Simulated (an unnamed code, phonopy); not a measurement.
## Cu (Copper): zero-point energy against volume, fitted and tested on a withheld row

System: Cu (Copper), 1 Cu in the cell, space group Fm-3m. From the study “Grüneisen parameters and expansion of Cu (Copper, Fm-3m)”.

Method: DFT LDA, scalar-relativistic, plane waves, PAW; PAW set soft_1 (unnamed code). Settings shared by all rows: cutoff 420 eV. The q-mesh is coarse, and the expansion can converge slowly with it.

Results; the value marked ? is withheld:

| volume (Å³/atom) | zero-point energy (meV/atom) |
| --- | --- |
| 10.558 | 35.724 |
| 10.721 | 34.601 |
| 10.885 | 33.511 |
| 11.048 | 32.447 |
| 11.211 | 31.411 |
| 11.429 | ? |

Fit the rows given and predict the zero-point energy at volume = 11.429 Å³/atom.

**Law.** The zero-point energy is half the sum of ħω, so with a mean Grüneisen parameter its logarithm is a straight line in u = ln(V/11.048). In symbols, ln E_zp = c0 + c1 u, with zero-point energy in meV/atom.

**Fit.** Least squares on 5 rows: the means are -0.0151258 for u and 3.51168 for ln E_zp; the sums about the means are Sxx = 0.00225227 and Sxy = -0.00482456. So c1 = Sxy/Sxx = -2.14209 and c0 = 3.51168 − c1 × (-0.0151258) = 3.47928.

| volume (Å³/atom) | u | ln E_zp | computed | fit | computed − fit |
| --- | --- | --- | --- | --- | --- |
| 10.558 | -0.045366 | 3.5758 | 35.724 | 35.7467 | -0.0227 |
| 10.721 | -0.030045 | 3.5439 | 34.601 | 34.5926 | 0.0084 |
| 10.885 | -0.014864 | 3.5119 | 33.511 | 33.4858 | 0.0252 |
| 11.048 | 0 | 3.4796 | 32.447 | 32.4364 | 0.0106 |
| 11.211 | 0.014646 | 3.4472 | 31.411 | 31.4345 | -0.0235 |

The slope gives a mean γ = −c1 = 2.14, weighted by frequency.

**Prediction.** At volume = 11.429 Å³/atom, u = 0.033905, the fit gives ln E_zp = 3.4067, so the law predicts 30.1641 meV/atom. The computed value is 30.076 meV/atom, 0.0881 below the prediction (0.3 % of it). The row lies beyond the fitted rows, so this is an extrapolation.

So the prediction fails: the law follows the fitted rows but not this one.

Wall times in the study that this comes from, which may hold more runs than are used here (unnamed code, LDA, Cu, 1 atom, cutoff 420 eV), all on 8 threads of Arm Neoverse V1, shared host:

| run | k-mesh | q-mesh | runs | wall time |
| --- | --- | --- | --- | --- |
| SCF | 8×8×8 | – | 1 | 0.82 s |
| cell relaxation | 10×10×10 | – | 1 | 1 s |
| cell relaxation | 20×20×20 | – | 2 | 1.2 to 1.9 s each |
| DFPT phonons | 20×20×20 | 4×4×4 | 6 | 89 to 94 s each |
| SCF | 20×20×20 | – | 5 | 0.58 to 1.3 s each |

[Hosts, paths, dates, database ids (printed as entryN), source tags and the programs' standing remarks are cut or masked in the printed files.]

[A step with changed settings may run another functional than the one named; its input shows which.]
